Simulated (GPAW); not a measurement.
# Cost against accuracy in the optics of TlBr

Aim: to see which settings the spectrum of TlBr depends on, and what each costs.

Calculated with GPAW 26.7.0; DFT, PBE, plane-wave PAW (GPAW data sets), scalar-relativistic, RPA, optical limit.

Report form: the programs' logs are mostly left out.

**1. The starting structure**

Symmetry: Pm-3m, No. 221, cubic system. Conventional cell: a = 3.980 Å, b = 3.980 Å, c = 3.980 Å, α = 90.00°, β = 90.00°, γ = 90.00°. Tl has 8 Br at 3.45 Å nearest. Br has 8 Tl at 3.45 Å nearest. Farther neighbours and most contacts between anions are not listed.

Structure file:

```xyz
2
Lattice="3.9800 0.0000 0.0000 0.0000 3.9800 0.0000 0.0000 0.0000 3.9800" Properties=species:S:1:pos:R:3 pbc="T T T"
Tl    0.0000    0.0000    0.0000
Br    1.9900    1.9900    1.9900
```

**2. Bands for the response**

At the fixed density, many empty bands are solved on the mesh of the response, since the spectrum sums over them.

This step: DFT, PBE, plane-wave PAW (GPAW data sets), scalar-relativistic, bands at fixed density (GPAW 26.7.0).

nscf.py

```python
from ase.dft.bandgap import bandgap
from gpaw import GPAW, FermiDirac

calc = GPAW('gs.gpw').fixed_density(kpts={'size': (9, 9, 9), 'gamma': True}, nbands=63, convergence={'bands': 57},
                                    occupations=FermiDirac(0.001), txt='nscf.txt')
print('gap (eV)', bandgap(calc, output=None)[0])
print('direct gap (eV)', bandgap(calc, direct=True, output=None)[0])
print('top band over the Fermi level (eV)', min(calc.get_eigenvalues(kpt=k)[56] for k in range(len(calc.get_ibz_k_points()))) - calc.get_fermi_level())
calc.write('full.gpw', mode='all')
```

Run with:

```sh
OMP_NUM_THREADS=1 python nscf.py
```

Wall time 76 s (1 thread of Arm Neoverse V2, shared host); peak memory 0.21 GiB.

This step gave:

```
gap on the k-mesh      : 2.091 eV
direct gap on the mesh : 2.091 eV
```

**3. Dielectric function, RPA**

Transitions between filled and empty bands, summed over the zone, give the optical response, so mesh, band count and broadening shape it.

The induced potential is part of this response.

This step: DFT, PBE, plane-wave PAW (GPAW data sets), scalar-relativistic, RPA, optical limit (GPAW 26.7.0).

df.py

```python
from gpaw.response.df import DielectricFunction

df = DielectricFunction('full.gpw', frequencies={'type': 'nonlinear', 'domega0': 0.03, 'omega2': 8},
                        ecut=50,
                        eta=0.15,
                        nbands=57,
                        txt='df.txt')
for direction in ['x']:
    df.get_dielectric_function(xc='RPA', direction=direction, filename=f'df_{direction}.csv')
```

Run with:

```sh
OMP_NUM_THREADS=1 python df.py
```

It took 9.9 s on 1 thread; peak memory 0.29 GiB.

This step gave:

| Property | Result |
| --- | --- |
| electronic dielectric constant ε∞, mean over x, y and z (by symmetry where fewer were run) | 5.638 |
| main peak of Im epsilon, first axis | 4.834 eV |

Values under the direct gap are tails of Lorentzian lines. Im ε, E ∥ x against photon energy; read off at these points:

```csv
photon energy (eV),"Im ε, E ∥ x"
0.00,0
0.50,0.0350
1.00,0.0805
1.50,0.165
2.00,0.625
2.50,1.60
3.00,2.48
3.50,3.94
4.00,6.53
4.50,7.74
4.84,10.9
5.00,9.71
5.50,7.03
6.00,4.60
6.50,3.93
7.00,3.31
7.50,2.32
8.00,1.26
8.50,2.15
9.00,1.89
9.50,2.29
10.00,2.07
10.50,1.05
11.00,1.20
11.50,1.23
12.00,0.939
12.50,0.949
13.00,0.938
13.50,1.31
```

The Im ε, E ∥ x has its highest peak at 4.84 eV. 

**4. Scissors of 0.4 eV**

A scissors shift moves all empty bands up rigidly, as a cheap stand-in for the quasiparticle correction.

Changes to df.py since step 3:

```diff
@@ -6,2 +6,3 @@
                         nbands=57,
+                        eshift=0.4,
                         txt='df.txt')
```

Run with:

```sh
OMP_NUM_THREADS=1 python df.py
```

Elapsed: 10 s, on 1 thread; peak memory 0.29 GiB.

Numbers from this step:

```
electronic dielectric constant ε∞, mean over x, y and z (by symmetry where fewer were run) : 5.308
main peak of Im epsilon, first axis                                                        : 5.234 eV
```

The runs together. The Im ε by photon energy; read off at these points:

```csv
photon energy (eV),base run,scissors of 0.4 eV
0.00,0,0
0.50,0.0350,0.0257
1.00,0.0805,0.0567
1.50,0.165,0.103
2.00,0.625,0.204
2.50,1.60,0.808
3.00,2.48,2.20
3.50,3.94,2.97
4.00,6.53,4.33
4.50,7.74,7.32
4.84,10.9,7.68
5.00,9.71,8.31
5.22,7.37,10.9
5.50,7.03,8.78
6.00,4.60,6.32
6.50,3.93,4.84
7.00,3.31,4.09
7.50,2.32,3.47
8.00,1.26,2.13
8.50,2.15,1.23
9.00,1.89,2.23
9.50,2.29,1.90
10.00,2.07,2.37
10.50,1.05,2.19
11.00,1.20,1.01
11.50,1.23,1.21
12.00,0.939,1.34
12.50,0.949,0.894
13.00,0.938,0.988
13.50,1.31,0.948
```

ε∞ goes from 5.64 to 5.31 and the main peak goes from 4.83 to 5.23 eV, at about the same cost with the bands' step included (this step alone took 10 s, against 9.9 s).

**5. Scissors of 0.8 eV**

The gap is opened by hand; the transitions move up and the static response falls.

Changes to df.py since step 4:

```diff
@@ -6,3 +6,3 @@
                         nbands=57,
-                        eshift=0.4,
+                        eshift=0.8,
                         txt='df.txt')
```

Run with:

```sh
OMP_NUM_THREADS=1 python df.py
```

Run time: 9.9 s. Hardware: 1 thread; peak memory 0.29 GiB.

Read-outs, printed or worked out from the files:

```
electronic dielectric constant ε∞, mean over x, y and z (by symmetry where fewer were run) : 5.027
main peak of Im epsilon, first axis                                                        : 5.635 eV
```

The runs together. Im ε against photon energy; read off at these points:

```csv
photon energy (eV),base run,scissors of 0.8 eV
0.00,0,0
0.50,0.0350,0.0196
1.00,0.0805,0.0423
1.50,0.165,0.0728
2.00,0.625,0.123
2.50,1.60,0.253
3.00,2.48,0.779
3.50,3.94,2.16
4.00,6.53,3.11
4.50,7.74,4.58
4.84,10.9,6.93
5.00,9.71,7.61
5.50,7.03,9.80
5.61,6.23,10.9
6.00,4.60,7.66
6.50,3.93,5.66
7.00,3.31,4.37
7.50,2.32,3.85
8.00,1.26,3.32
8.50,2.15,1.83
9.00,1.89,1.32
9.50,2.29,2.11
10.00,2.07,1.88
10.50,1.05,2.18
11.00,1.20,2.00
11.50,1.23,1.07
12.00,0.939,1.20
12.50,0.949,1.38
13.00,0.938,0.871
13.50,1.31,0.994
```

ε∞ goes from 5.64 to 5.03 and the main peak goes from 4.83 to 5.64 eV, at about the same cost with the bands' step included (this step alone took 9.9 s, against 9.9 s).

**6. Scissors of 1.2 eV**

Changes to df.py since step 5:

```diff
@@ -6,3 +6,3 @@
                         nbands=57,
-                        eshift=0.8,
+                        eshift=1.2,
                         txt='df.txt')
```

Run with:

```sh
OMP_NUM_THREADS=1 python df.py
```

Run time: 10 s. Hardware: 1 thread; peak memory 0.29 GiB.

This step gave:

| Quantity | Value |
| --- | --- |
| electronic dielectric constant ε∞, mean over x, y and z (by symmetry where fewer were run) | 4.787 |
| main peak of Im epsilon, first axis | 6.034 eV |

The runs together. Im ε against photon energy; read off at these points:

```csv
photon energy (eV),base run,scissors of 1.2 eV
0.000,0,0
0.250,0.0170,0.00761
0.500,0.0350,0.0154
0.750,0.0555,0.0237
1.000,0.0805,0.0328
1.250,0.114,0.0429
1.500,0.165,0.0547
1.750,0.268,0.0688
2.000,0.625,0.0864
2.250,0.753,0.110
2.500,1.60,0.143
2.750,2.11,0.198
3.000,2.48,0.323
3.250,3.00,0.754
3.500,3.94,0.807
3.750,4.70,1.97
4.000,6.53,2.17
4.250,7.62,2.75
4.500,7.74,2.99
4.750,10.5,4.20
4.840,10.9,4.45
5.000,9.71,4.92
5.250,7.14,7.03
5.500,7.03,7.68
5.750,5.35,7.95
6.000,4.60,10.9
6.250,3.94,9.31
6.500,3.93,6.99
6.750,3.63,6.73
7.000,3.31,5.10
7.250,3.16,4.80
7.500,2.32,3.66
7.750,1.64,4.08
8.000,1.26,3.49
8.250,1.42,3.44
8.500,2.15,3.03
8.750,1.99,2.25
9.000,1.89,1.52
9.250,1.85,1.25
9.500,2.29,1.60
9.549,2.38,1.78
9.750,2.04,2.25
10.000,2.07,1.93
10.250,1.81,1.92
10.500,1.05,1.86
10.750,1.10,2.40
11.000,1.20,1.97
11.250,1.17,2.17
11.500,1.23,1.64
11.750,1.30,1.03
12.000,0.939,1.16
12.250,0.859,1.22
12.500,0.949,1.18
12.750,0.988,1.31
13.000,0.938,1.25
13.250,1.05,0.927
13.500,1.31,0.872
13.750,1.39,0.985
```

ε∞ goes from 5.64 to 4.79 and the main peak goes from 4.83 to 6.03 eV, at about the same cost with the bands' step included (this step alone took 10 s, against 9.9 s).

**7. Scissors of 1.6 eV**

Changes to df.py since step 6:

```diff
@@ -6,3 +6,3 @@
                         nbands=57,
-                        eshift=1.2,
+                        eshift=1.6,
                         txt='df.txt')
```

Run with:

```sh
OMP_NUM_THREADS=1 python df.py
```

It took 9.9 s on 1 thread; peak memory 0.29 GiB.

Read-outs, printed or worked out from the files:

- electronic dielectric constant ε∞, mean over x, y and z (by symmetry where fewer were run): 4.576
- main peak of Im epsilon, first axis: 6.434 eV

The runs together. The Im ε by photon energy; read off at these points:

```csv
photon energy (eV),base run,scissors of 1.6 eV
0.00,0,0
0.50,0.0350,0.0124
1.00,0.0805,0.0261
1.50,0.165,0.0426
2.00,0.625,0.0648
2.50,1.60,0.0989
3.00,2.48,0.165
3.50,3.94,0.442
4.00,6.53,1.05
4.50,7.74,2.23
4.84,10.9,3.06
5.00,9.71,3.38
5.50,7.03,5.54
6.00,4.60,7.77
6.50,3.93,10.7
7.00,3.31,7.28
7.50,2.32,4.61
8.00,1.26,3.61
8.50,2.15,3.26
9.00,1.89,2.64
9.50,2.29,1.34
10.00,2.07,1.95
10.50,1.05,1.88
11.00,1.20,2.04
11.50,1.23,1.95
12.00,0.939,1.29
12.50,0.949,1.22
13.00,0.938,1.18
13.50,1.31,1.07
```

ε∞ goes from 5.64 to 4.58 and the main peak goes from 4.83 to 6.43 eV, at about the same cost with the bands' step included (this step alone took 9.9 s, against 9.9 s).

**8. Scissors of 2 eV**

Changes to df.py since step 7:

```diff
@@ -6,3 +6,3 @@
                         nbands=57,
-                        eshift=1.6,
+                        eshift=2.0,
                         txt='df.txt')
```

Run with:

```sh
OMP_NUM_THREADS=1 python df.py
```

Run time: 10 s. Hardware: 1 thread; peak memory 0.29 GiB.

This step gave:

| Quantity | Value |
| --- | --- |
| electronic dielectric constant ε∞, mean over x, y and z (by symmetry where fewer were run) | 4.392 |
| main peak of Im epsilon, first axis | 6.835 eV |

The runs together. Table of Im ε by photon energy; read off at these points:

```csv
photon energy (eV),base run,scissors of 2 eV
0.00,0,0
0.50,0.0350,0.0102
1.00,0.0805,0.0212
1.50,0.165,0.0342
2.00,0.625,0.0507
2.50,1.60,0.0740
3.00,2.48,0.112
3.50,3.94,0.191
4.00,6.53,0.648
4.50,7.74,1.63
4.84,10.9,2.21
5.00,9.71,2.51
5.50,7.03,3.97
6.00,4.60,6.58
6.50,3.93,7.79
6.82,3.38,11.0
7.00,3.31,9.82
7.50,2.32,7.13
8.00,1.26,4.68
8.50,2.15,3.97
9.00,1.89,3.38
9.50,2.29,2.37
10.00,2.07,1.29
10.50,1.05,2.19
11.00,1.20,1.93
11.50,1.23,2.32
12.00,0.939,2.11
12.50,0.949,1.07
13.00,0.938,1.22
13.50,1.31,1.26
```

ε∞ goes from 5.64 to 4.39 and the main peak goes from 4.83 to 6.83 eV, at about the same cost with the bands' step included (this step alone took 10 s, against 9.9 s).

**9. Runs side by side**

Times include the step that made the bands; memory is that of the last step alone.

Times are for 1 thread of Arm Neoverse V2, shared host. Results by setting:

```csv
no.,run,"electronic dielectric constant ε∞, mean over x, y and z (by symmetry where fewer were run)","main peak of Im epsilon, first axis (eV)",time,memory (GiB)
1,"dielectric function, RPA",5.638,4.834,86 s,0.29
2,scissors of 0.4 eV,5.308,5.234,86 s,0.29
3,scissors of 0.8 eV,5.027,5.635,86 s,0.29
4,scissors of 1.2 eV,4.787,6.034,86 s,0.29
5,scissors of 1.6 eV,4.576,6.434,86 s,0.29
6,scissors of 2 eV,4.392,6.835,86 s,0.29
```

**10. Outcome**

| Quantity | Value |
| --- | --- |
| electronic dielectric constant ε∞, mean over x, y and z (by symmetry where fewer were run) (RPA) | 5.64 |
| main peak of Im epsilon, first axis | 4.83 eV |

In words: ε∞ moves most in “scissors of 2 eV” (-22 %), “scissors of 1.6 eV” (-19 %) and “scissors of 1.2 eV” (-15 %). On the mesh the gap is 2.09 eV and the least direct gap 2.09 eV. Across the runs of step 9 the electronic dielectric constant ε∞, mean over x, y and z (by symmetry where fewer were run) runs from 4.39 (scissors of 2 eV) to 5.64 (dielectric function, RPA). Excitons and phonon-assisted transitions are missing; PBE gaps are as a rule too small, which pulls the onset down and ε∞ up, while the missing spin-orbit coupling works the other way with such heavy atoms. Spin-orbit coupling is left out although heavy atoms are present. The sum runs over mesh points, so small or evenly spaced maxima can still be ripples of the mesh.

[Machine, clock and banner lines and Python warnings are left out of the logs.]

[Logs are printed without paths, hosts, clocks, repeated set-up lines and the standing remarks that a program may print on its own settings, such as how far it seeks lower states.]

[Hosts, paths, dates, database ids (printed as entryN), source tags and the programs' standing remarks are cut or masked in the printed files.]
